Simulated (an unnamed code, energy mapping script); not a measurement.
## EuFe2P2: exchange couplings from total energies

Wanted: the magnetic order of EuFe2P2, its couplings and an estimate of its ordering temperature, by PBE+U (1.5 eV).

Method: PBE with U = 1.5 eV on Eu f, ortho-atomic projectors; plane waves, U on orthogonalised atomic orbitals unless named otherwise, collinear spin, no spin–orbit coupling, in the unnamed code.

Experimental background.

For EuFe2P2, ThCr2Si2-type (polycrystal with trace Fe2P), “Magnetic ordering and dense Kondo behaviour in EuFe2P2” (2010, arxiv:1005.0516) gives, by magnetization, Arrott plot: ordering temperature (Curie temperature of Eu sublattice) 29 K [a second transition, possibly helimagnetic, follows at 26 K; earlier report gave 27 K].

This is a report of a sequence of runs, with most program output left out.

### 1. Starting point

The structure is tetragonal, space group I4/mmm (No. 139). Conventional cell: a = 3.776 Å, b = 3.776 Å, c = 10.802 Å, α = 90.00°, β = 90.00°, γ = 90.00°. Nearest to Eu lie 10 P at 3.13 to 3.77 Å and 8 Fe at 3.30 Å and 4 Eu at 3.78 Å. Nearest to Fe lie 4 P at 2.17 Å and 4 Fe at 2.67 Å and 4 Eu at 3.30 Å. Nearest to P lie 4 Fe at 2.17 Å and 5 Eu at 3.13 to 3.77 Å and 9 P at 3.26 to 3.78 Å. Farther neighbours are not listed.

Structure file:

```cif
data_structure
_symmetry_space_group_name_H-M 'I4/mmm'
_symmetry_Int_Tables_number 139
_cell_length_a 3.7760
_cell_length_b 3.7760
_cell_length_c 10.8023
_cell_angle_alpha 90.000
_cell_angle_beta 90.000
_cell_angle_gamma 90.000
_cell_volume 154.02
loop_
_atom_site_label
_atom_site_type_symbol
_atom_site_symmetry_multiplicity
_atom_site_Wyckoff_symbol
_atom_site_fract_x
_atom_site_fract_y
_atom_site_fract_z
_atom_site_occupancy
Eu1 Eu 2 a 0.00000 0.00000 0.00000 1
Fe1 Fe 4 d 0.00000 0.50000 0.25000 1
P1 P 4 e 0.50000 0.50000 0.15069 1
```

The cell comes from a database of computed structures, and need not be the one that the compound takes in experiment.

A Hubbard U penalises fractional filling of the shell. It raises the cost of virtual hops to the neighbours, so couplings that rest on such hops usually weaken.

### 2. A first run with parallel moments

One run in the crystal's own cell, under PBE with U = 4.8 eV on Eu f, ortho-atomic projectors, shows which elements keep a moment. Transition or f elements with 0.3 μB or more enter the spin model; moments induced on other atoms do not.

input.yaml

```yaml
crystal:
  lattice:
    - [-1.887986163, 1.887986163, 5.401146499]
    - [1.887986163, -1.887986163, 5.401146499]
    - [1.887986163, 1.887986163, -5.401146499]
  atoms:
    - { symbol: Eu, position: [0.0, 0.0, 0.0], spin: 7.0 }
    - { symbol: Fe, position: [0.75, 0.25, 0.5], spin: 2.8 }
    - { symbol: Fe, position: [0.25, 0.75, 0.5], spin: 2.8 }
    - { symbol: P, position: [0.65069117, 0.65069117, 0.0] }
    - { symbol: P, position: [0.34930883, 0.34930883, 0.0] }
magnetization:
  spin_polarized: true
kpoints:
  mp_grid: { grid: [11, 11, 11] }
hamiltonian:
  xc: pbe
  hubbard:
    sites: [{ species: Eu, l: f, u_eff: 4.8 }]
    projectors: ortho-atomic
scf:
  occupations: { method: fermi_dirac, width: 0.1 }
output:
  eigenvalues: true
```

On the command line:

```sh
dft run input.yaml --threads 4 --pin off --max-ram 8192MiB --backend cpu --events-out ev --progress --plain --runs-dir out
```

It took 45 s on 4 threads of Arm Neoverse V2, shared host; peak memory 0.97 GiB.

Spin moment in the sphere by atom:

| atom | spin moment in the sphere (μB) |
| --- | --- |
| Eu1 | 6.86 |
| Fe2 | -0.05 |
| Fe3 | -0.05 |
| P4 | -0.02 |
| P5 | -0.02 |

The run ends ferromagnetic; Eu carries the moments.

### 3. A run to fix the orbital filling

A corrected shell can settle in several orbital fillings. One parallel run, with an occupation width a fifth wider than the orders use, therefore is to supply the occupation matrices. All orders start from them.

input.yaml

```yaml
crystal:
  lattice:
    - [-1.887986163, 1.887986163, 5.401146499]
    - [1.887986163, -1.887986163, 5.401146499]
    - [1.887986163, 1.887986163, -5.401146499]
  atoms:
    - { symbol: Eu, position: [0.0, 0.0, 0.0], spin: 7.0 }
    - { symbol: Fe, position: [0.75, 0.25, 0.5] }
    - { symbol: Fe, position: [0.25, 0.75, 0.5] }
    - { symbol: P, position: [0.65069117, 0.65069117, 0.0] }
    - { symbol: P, position: [0.34930883, 0.34930883, 0.0] }
magnetization:
  spin_polarized: true
kpoints:
  mp_grid: { grid: [12, 12, 12] }
hamiltonian:
  xc: pbe
  hubbard:
    sites: [{ species: Eu, l: f, u_eff: 1.5 }]
    projectors: ortho-atomic
scf:
  occupations: { method: fermi_dirac, width: 0.12 }
output:
  eigenvalues: true
```

Run time: 34 s. Hardware: 4 threads; peak memory 1.1 GiB.

This step gave:

| Item | Value |
| --- | --- |
| final state | ferromagnetic |
| electrons in the corrected shells | 6.781 e |
| largest moment | 6.737 μB |

### 4. Order 1: parallel, cell A of 10 atoms

Each cell gets its own parallel run on the same mesh, so that most of the mesh error cancels in the differences.

input.yaml

```yaml
crystal:
  lattice:
    - [3.775972326, 0.0, 0.0]
    - [-1.887986163, 1.887986163, 5.401146499]
    - [0.0, -7.551944652, 0.0]
  atoms:
    - { symbol: Eu, position: [0.0, 0.0, 0.5], spin: 7.0 }
    - { symbol: Eu, position: [0.0, 0.0, 0.0], spin: 7.0 }
    - { symbol: Fe, position: [0.25, 0.5, 0.375] }
    - { symbol: Fe, position: [0.25, 0.5, 0.875] }
    - { symbol: Fe, position: [0.75, 0.5, 0.625] }
    - { symbol: Fe, position: [0.75, 0.5, 0.125] }
    - { symbol: P, position: [0.65069117, 0.30138234, 0.825345585] }
    - { symbol: P, position: [0.65069117, 0.30138234, 0.325345585] }
    - { symbol: P, position: [0.34930883, 0.69861766, 0.674654415] }
    - { symbol: P, position: [0.34930883, 0.69861766, 0.174654415] }
magnetization:
  spin_polarized: true
kpoints:
  mp_grid: { grid: [9, 9, 5] }
hamiltonian:
  xc: pbe
  hubbard:
    sites:
      - { species: Eu, l: f, u_eff: 1.5 }
      - { site: 0, l: f, u_eff: 1.5, starting_ns: [{ spin: up, occupation_matrix: eu1_major }, { spin: down, occupation_matrix: eu1_minor }] }
      - { site: 1, l: f, u_eff: 1.5, starting_ns: [{ spin: up, occupation_matrix: eu1_major }, { spin: down, occupation_matrix: eu1_minor }] }
    projectors: ortho-atomic
    occupation_matrices:
      eu1_major:
        matrix:
          - [0.983, 0.0, 0.0, 0.0, 0.0, 0.0, 0.0]
          - [0.0, 0.964, 0.0, 0.0, 0.0, -0.01, 0.0]
          - [0.0, 0.0, 0.964, 0.0, 0.0, 0.0, 0.01]
          - [0.0, 0.0, 0.0, 0.954, 0.0, 0.0, 0.0]
          - [0.0, 0.0, 0.0, 0.0, 0.939, 0.0, 0.0]
          - [0.0, -0.01, 0.0, 0.0, 0.0, 0.976, 0.0]
          - [0.0, 0.0, 0.01, 0.0, 0.0, 0.0, 0.976]
      eu1_minor:
        matrix:
          - [0.004, 0.0, 0.0, 0.0, 0.0, 0.0, 0.0]
          - [0.0, 0.004, 0.0, 0.0, 0.0, 0.001, 0.0]
          - [0.0, 0.0, 0.004, 0.0, 0.0, 0.0, -0.001]
          - [0.0, 0.0, 0.0, 0.004, 0.0, 0.0, 0.0]
          - [0.0, 0.0, 0.0, 0.0, 0.006, 0.0, 0.0]
          - [0.0, 0.001, 0.0, 0.0, 0.0, 0.003, 0.0]
          - [0.0, 0.0, -0.001, 0.0, 0.0, 0.0, 0.003]
scf:
  occupations: { method: fermi_dirac, width: 0.1 }
output:
  eigenvalues: true
  write_density: true
  write_potential: true
  elf: true
  volumetric_format: npy
```

Run time: 95 s. Hardware: 4 threads; peak memory 2.4 GiB.

Spin moment in the sphere by atom:

| atom | spin moment in the sphere (μB) |
| --- | --- |
| Eu1 | 6.74 |
| Eu2 | 6.74 |
| Fe3 | -0.05 |
| Fe4 | -0.05 |
| Fe5 | -0.05 |
| Fe6 | -0.05 |
| P7 | -0.02 |
| P8 | -0.02 |
| P9 | -0.02 |
| P10 | -0.02 |

The run ends ferromagnetic.

Spin density in the ac plane at fractional y = 0.500, with atoms of Fe within 0.2 Å of it.

Ten even steps from '0' (-8.42 × 1e-2 e/Å³) to '9' (0.03 × 1e-2 e/Å³), each cell a mean:
```
99999999999999
99877999999999
99701899999999
99845899999999
99999999999999
99999999999999
99999999999999
99999999987799
99999999970289
99999999984589
99999999999999
99999999999999
99999999999999
99877999999999
99701899999999
99845899999999
99999999999999
99999999999999
99999999999999
99999999987799
99999999970289
99999999984589
99999999999999
99999999999999
```
Columns run along a (3.8 Å), rows up along c (7.6 Å). Atoms in or near the plane, at fractional coordinates: Fe at (0.25, 0.38), Fe at (0.25, 0.87), Fe at (0.75, 0.62), Fe at (0.75, 0.12).

ELF in the ac plane at fractional y = 0.500, with atoms of Fe within 0.2 Å of it. It is the smooth field of the valence electrons, not physical close to the nuclei.

Ten even steps from '0' (0.16) to '9' (0.84), each cell a mean:
```
10022001333333
01476301355543
03799620355552
02588410355553
00243101344443
21010012211112
23322331002200
13555530147630
03555520379962
03555520268841
13444431024310
22111122000001
10022001333333
01476301355543
03799620355552
02588410355553
00243101344443
21010012211112
23322331002200
13555530147630
03555520379962
03555520268841
13444431024310
22111122000001
```
Columns run along a (3.8 Å), rows up along c (7.6 Å). Atoms in or near the plane, at fractional coordinates: Fe at (0.25, 0.38), Fe at (0.25, 0.87), Fe at (0.75, 0.62), Fe at (0.75, 0.12).

### 5. Order 2: compensated +−, cell A of 10 atoms

This order reverses 2 of the 4 neighbours at 3.78 Å, 4 of the 4 neighbours at 5.34 Å and 4 of the 8 neighbours at 6.03 Å, counted for an average magnetic atom.

input.yaml, as its differences from that of step 4:

```diff
@@ -7,3 +7,3 @@
     - { symbol: Eu, position: [0.0, 0.0, 0.5], spin: 7.0 }
-    - { symbol: Eu, position: [0.0, 0.0, 0.0], spin: 7.0 }
+    - { symbol: Eu, position: [0.0, 0.0, 0.0], spin: -7.0 }
     - { symbol: Fe, position: [0.25, 0.5, 0.375] }
@@ -26,3 +26,3 @@
       - { site: 0, l: f, u_eff: 1.5, starting_ns: [{ spin: up, occupation_matrix: eu1_major }, { spin: down, occupation_matrix: eu1_minor }] }
-      - { site: 1, l: f, u_eff: 1.5, starting_ns: [{ spin: up, occupation_matrix: eu1_major }, { spin: down, occupation_matrix: eu1_minor }] }
+      - { site: 1, l: f, u_eff: 1.5, starting_ns: [{ spin: up, occupation_matrix: eu1_minor }, { spin: down, occupation_matrix: eu1_major }] }
     projectors: ortho-atomic
```

Run time: 54 s. Hardware: 4 threads; peak memory 2.3 GiB; 3.6 min of CPU time.

Spin moment in the sphere by atom:

```csv
atom,spin moment in the sphere (μB)
Eu1,6.72
Eu2,-6.72
Fe3,-0.02
Fe4,0.02
Fe5,-0.02
Fe6,0.02
P7,0.00
P8,0.00
P9,0.00
P10,0.00
```

The run ends antiferromagnetic, 17.88 meV a magnetic atom above the parallel order of its cell (energies taken at zero occupation width, not the printed F).

Spin density in the ac plane at fractional y = 0.500, with atoms of Fe within 0.2 Å of it.

Values in units of 1e-2 e/Å³, 24 rows by 14 columns, each cell a mean:
```
 0.0  0.1  0.4  1.1  1.0  0.3  0.0  0.0  0.0 -0.1 -0.1 -0.1 -0.1  0.0
 0.0  0.1  0.9  2.7  2.3  0.7  0.1  0.0  0.0 -0.1 -0.1 -0.1  0.0  0.0
 0.0  0.1  1.8  4.8  4.1  1.1  0.0  0.1  0.1  0.1  0.1  0.0  0.1  0.1
 0.1  0.2  1.2  3.2  2.8  0.8  0.1  0.1  0.1  0.1  0.2  0.2  0.1  0.1
 0.1  0.2  0.7  1.7  1.4  0.5  0.1  0.1  0.1  0.1  0.2  0.1  0.1  0.1
 0.0  0.0  0.1  0.3  0.2  0.1  0.0  0.0  0.0  0.0 -0.1 -0.1  0.0  0.0
-0.1 -0.1 -0.1 -0.1 -0.1 -0.1 -0.1 -0.1 -0.1 -0.4 -1.0 -0.9 -0.3 -0.1
-0.1 -0.1 -0.2 -0.2 -0.2 -0.2 -0.1 -0.1 -0.1 -1.0 -2.5 -2.1 -0.7 -0.2
-0.1 -0.1 -0.1 -0.1 -0.1 -0.1 -0.1 -0.1 -0.1 -1.9 -4.5 -3.9 -1.1 -0.1
 0.0  0.0  0.0  0.0  0.0  0.0  0.0  0.0 -0.1 -1.4 -3.4 -3.0 -0.8  0.0
 0.0  0.0  0.1  0.1  0.1  0.1  0.0  0.0 -0.1 -0.7 -1.7 -1.4 -0.4 -0.1
 0.0  0.0  0.0  0.0  0.0  0.0  0.0  0.0  0.0 -0.1 -0.3 -0.2 -0.1  0.0
 0.0 -0.1 -0.4 -1.1 -1.0 -0.3  0.0  0.0  0.0  0.1  0.1  0.1  0.1  0.0
 0.0 -0.1 -0.9 -2.7 -2.3 -0.7 -0.1  0.0  0.0  0.1  0.1  0.1  0.0  0.0
 0.0 -0.1 -1.8 -4.8 -4.1 -1.1  0.0 -0.1 -0.1 -0.1 -0.1  0.0 -0.1 -0.1
-0.1 -0.2 -1.2 -3.2 -2.8 -0.8 -0.1 -0.1 -0.1 -0.1 -0.2 -0.2 -0.1 -0.1
-0.1 -0.2 -0.7 -1.7 -1.4 -0.5 -0.1 -0.1 -0.1 -0.1 -0.2 -0.1 -0.1 -0.1
 0.0  0.0 -0.1 -0.3 -0.2 -0.1  0.0  0.0  0.0  0.0  0.1  0.1  0.0  0.0
 0.1  0.1  0.1  0.1  0.1  0.1  0.1  0.1  0.1  0.4  1.0  0.9  0.3  0.1
 0.1  0.1  0.2  0.2  0.2  0.2  0.1  0.1  0.1  1.0  2.5  2.1  0.7  0.2
 0.1  0.1  0.1  0.1  0.1  0.1  0.1  0.1  0.1  1.9  4.5  3.9  1.1  0.1
 0.0  0.0  0.0  0.0  0.0  0.0  0.0  0.0  0.1  1.4  3.4  3.0  0.8  0.0
 0.0  0.0 -0.1 -0.1 -0.1 -0.1  0.0  0.0  0.1  0.7  1.7  1.4  0.4  0.1
 0.0  0.0  0.0  0.0  0.0  0.0  0.0  0.0  0.0  0.1  0.3  0.2  0.1  0.0
```
Columns run along a (3.8 Å), rows up along c (7.6 Å). Atoms in or near the plane, at fractional coordinates: Fe at (0.25, 0.38), Fe at (0.25, 0.87), Fe at (0.75, 0.62), Fe at (0.75, 0.12).

ELF in the ac plane at fractional y = 0.500, with atoms of Fe within 0.2 Å of it. It is the smooth field of the valence electrons, not physical close to the nuclei.

Ten even steps from '_' (0.16) to '@' (0.84), each cell a mean:
```
..____::::____..------------
__..==##**--__..--++++++==--
__--##@@@@**::__--++++++++::
__::++%%%%==..__--++++++++--
____::==--..__..--========--
::..__..____..::::........::
::----::::----..____::::____
..--++++++++--__..==##**--__
__--++++++++::__--##@@@@**::
__--++++++++::__::**%%%%==..
..--========--..__::==--..__
::::........::::__________..
..____::::____..------------
__..==##**--__..--++++++==--
__--##@@@@**::__--++++++++::
__::++%%%%==..__--++++++++--
____::==--..__..--========--
::..__..____..::::........::
::----::::----..____::::____
..--++++++++--__..==##**--__
__--++++++++::__--##@@@@**::
__--++++++++::__::**%%%%==..
..--========--..__::==--..__
::::........::::__________..
```
Columns run along a (3.8 Å), rows up along c (7.6 Å). Atoms in or near the plane, at fractional coordinates: Fe at (0.25, 0.38), Fe at (0.25, 0.87), Fe at (0.75, 0.62), Fe at (0.75, 0.12).

### 6. Order 3: parallel, cell B of 10 atoms

A new cell needs its own zero of energy.

This run holds the same structure in another cell (a 3.776 → 5.340 Å, b 6.025 → 5.340 Å, c 7.552 → 6.025 Å, α 108.3 → 90.0°, β 90.0 → 116.3°, γ 108.3 → 90.0°).

input.yaml

```yaml
crystal:
  lattice:
    - [-3.775972326, 3.775972326, 0.0]
    - [3.775972326, 3.775972326, 0.0]
    - [1.887986163, -1.887986163, -5.401146499]
  atoms:
    - { symbol: Eu, position: [0.0, 0.0, 0.0], spin: 7.0 }
    - { symbol: Eu, position: [0.5, 0.5, 0.0], spin: 7.0 }
    - { symbol: Fe, position: [0.0, 0.25, 0.5] }
    - { symbol: Fe, position: [0.5, 0.75, 0.5] }
    - { symbol: Fe, position: [0.5, 0.25, 0.5] }
    - { symbol: Fe, position: [0.0, 0.75, 0.5] }
    - { symbol: P, position: [0.34930883, 0.0, 0.69861766] }
    - { symbol: P, position: [0.84930883, 0.5, 0.69861766] }
    - { symbol: P, position: [0.65069117, 0.0, 0.30138234] }
    - { symbol: P, position: [0.15069117, 0.5, 0.30138234] }
magnetization:
  spin_polarized: true
kpoints:
  mp_grid: { grid: [7, 6, 7] }
hamiltonian:
  xc: pbe
  hubbard:
    sites:
      - { species: Eu, l: f, u_eff: 1.5 }
      - { site: 0, l: f, u_eff: 1.5, starting_ns: [{ spin: up, occupation_matrix: eu1_major }, { spin: down, occupation_matrix: eu1_minor }] }
      - { site: 1, l: f, u_eff: 1.5, starting_ns: [{ spin: up, occupation_matrix: eu1_major }, { spin: down, occupation_matrix: eu1_minor }] }
    projectors: ortho-atomic
    occupation_matrices:
      eu1_major:
        matrix:
          - [0.983, 0.0, 0.0, 0.0, 0.0, 0.0, 0.0]
          - [0.0, 0.964, 0.0, 0.0, 0.0, -0.01, 0.0]
          - [0.0, 0.0, 0.964, 0.0, 0.0, 0.0, 0.01]
          - [0.0, 0.0, 0.0, 0.954, 0.0, 0.0, 0.0]
          - [0.0, 0.0, 0.0, 0.0, 0.939, 0.0, 0.0]
          - [0.0, -0.01, 0.0, 0.0, 0.0, 0.976, 0.0]
          - [0.0, 0.0, 0.01, 0.0, 0.0, 0.0, 0.976]
      eu1_minor:
        matrix:
          - [0.004, 0.0, 0.0, 0.0, 0.0, 0.0, 0.0]
          - [0.0, 0.004, 0.0, 0.0, 0.0, 0.001, 0.0]
          - [0.0, 0.0, 0.004, 0.0, 0.0, 0.0, -0.001]
          - [0.0, 0.0, 0.0, 0.004, 0.0, 0.0, 0.0]
          - [0.0, 0.0, 0.0, 0.0, 0.006, 0.0, 0.0]
          - [0.0, 0.001, 0.0, 0.0, 0.0, 0.003, 0.0]
          - [0.0, 0.0, -0.001, 0.0, 0.0, 0.0, 0.003]
scf:
  occupations: { method: fermi_dirac, width: 0.1 }
output:
  eigenvalues: true
```

The job ended after 46 s (4 threads; peak memory 1.6 GiB).

The run ends ferromagnetic. For each magnetic atom its energy differs from the parallel run of the first cell by 0.94 meV, an error that one common reference would have brought in.

### 7. Run 4 (compensated +−; cell B, 10 atoms)

This order reverses 4 of the 4 neighbours at 3.78 Å, 0 of the 4 neighbours at 5.34 Å and 4 of the 8 neighbours at 6.03 Å, counted for an average magnetic atom.

input.yaml, as its differences from that of step 6:

```diff
@@ -7,3 +7,3 @@
     - { symbol: Eu, position: [0.0, 0.0, 0.0], spin: 7.0 }
-    - { symbol: Eu, position: [0.5, 0.5, 0.0], spin: 7.0 }
+    - { symbol: Eu, position: [0.5, 0.5, 0.0], spin: -7.0 }
     - { symbol: Fe, position: [0.0, 0.25, 0.5] }
@@ -26,3 +26,3 @@
       - { site: 0, l: f, u_eff: 1.5, starting_ns: [{ spin: up, occupation_matrix: eu1_major }, { spin: down, occupation_matrix: eu1_minor }] }
-      - { site: 1, l: f, u_eff: 1.5, starting_ns: [{ spin: up, occupation_matrix: eu1_major }, { spin: down, occupation_matrix: eu1_minor }] }
+      - { site: 1, l: f, u_eff: 1.5, starting_ns: [{ spin: up, occupation_matrix: eu1_minor }, { spin: down, occupation_matrix: eu1_major }] }
     projectors: ortho-atomic
```

Elapsed: 23 s, on 4 threads; peak memory 1.5 GiB; 89 s of CPU time.

The run ends antiferromagnetic, 17.45 meV a magnetic atom above the parallel order of its cell (energies taken at zero occupation width, not the printed F).

### 8. Run 5 (parallel; cell C, 10 atoms)

The parallel order again, as the reference for this cell.

This run holds the same structure in another cell (a 5.340 → 3.776 Å, b 5.340 → 3.776 Å, c 6.025 → 10.802 Å, β 116.3 → 90.0°).

input.yaml

```yaml
crystal:
  lattice:
    - [0.0, -3.775972326, 0.0]
    - [-3.775972326, 0.0, 0.0]
    - [0.0, 0.0, -10.802292998]
  atoms:
    - { symbol: Eu, position: [0.5, 0.5, 0.5], spin: 7.0 }
    - { symbol: Eu, position: [0.0, 0.0, 0.0], spin: 7.0 }
    - { symbol: Fe, position: [0.0, 0.5, 0.25] }
    - { symbol: Fe, position: [0.5, 0.0, 0.75] }
    - { symbol: Fe, position: [0.5, 0.0, 0.25] }
    - { symbol: Fe, position: [0.0, 0.5, 0.75] }
    - { symbol: P, position: [0.5, 0.5, 0.84930883] }
    - { symbol: P, position: [0.0, 0.0, 0.34930883] }
    - { symbol: P, position: [0.5, 0.5, 0.15069117] }
    - { symbol: P, position: [0.0, 0.0, 0.65069117] }
magnetization:
  spin_polarized: true
kpoints:
  mp_grid: { grid: [8, 8, 3] }
hamiltonian:
  xc: pbe
  hubbard:
    sites:
      - { species: Eu, l: f, u_eff: 1.5 }
      - { site: 0, l: f, u_eff: 1.5, starting_ns: [{ spin: up, occupation_matrix: eu1_major }, { spin: down, occupation_matrix: eu1_minor }] }
      - { site: 1, l: f, u_eff: 1.5, starting_ns: [{ spin: up, occupation_matrix: eu1_major }, { spin: down, occupation_matrix: eu1_minor }] }
    projectors: ortho-atomic
    occupation_matrices:
      eu1_major:
        matrix:
          - [0.983, 0.0, 0.0, 0.0, 0.0, 0.0, 0.0]
          - [0.0, 0.964, 0.0, 0.0, 0.0, -0.01, 0.0]
          - [0.0, 0.0, 0.964, 0.0, 0.0, 0.0, 0.01]
          - [0.0, 0.0, 0.0, 0.954, 0.0, 0.0, 0.0]
          - [0.0, 0.0, 0.0, 0.0, 0.939, 0.0, 0.0]
          - [0.0, -0.01, 0.0, 0.0, 0.0, 0.976, 0.0]
          - [0.0, 0.0, 0.01, 0.0, 0.0, 0.0, 0.976]
      eu1_minor:
        matrix:
          - [0.004, 0.0, 0.0, 0.0, 0.0, 0.0, 0.0]
          - [0.0, 0.004, 0.0, 0.0, 0.0, 0.001, 0.0]
          - [0.0, 0.0, 0.004, 0.0, 0.0, 0.0, -0.001]
          - [0.0, 0.0, 0.0, 0.004, 0.0, 0.0, 0.0]
          - [0.0, 0.0, 0.0, 0.0, 0.006, 0.0, 0.0]
          - [0.0, 0.001, 0.0, 0.0, 0.0, 0.003, 0.0]
          - [0.0, 0.0, -0.001, 0.0, 0.0, 0.0, 0.003]
scf:
  occupations: { method: fermi_dirac, width: 0.1 }
output:
  eigenvalues: true
```

Wall time 19 s (4 threads); peak memory 1 GiB.

The run ends ferromagnetic. For each magnetic atom its energy differs from the parallel run of the first cell by 1.52 meV, an error that one common reference would have brought in.

[end of part 1 of 2]

[Logs and program files are shortened in this print: banners, set-up blocks, solver, clock and traceback lines can be left out without a mark of their own.]

[Logs are printed without paths, hosts, clocks, repeated set-up lines and the standing remarks that a program may print on its own settings, such as how far it seeks lower states.]

[Hosts, paths, dates, database ids (printed as entryN), source tags and the programs' standing remarks are cut or masked in the printed files.]

[Where a cell is said to come from a database of computed structures, the database is the Materials Project.]
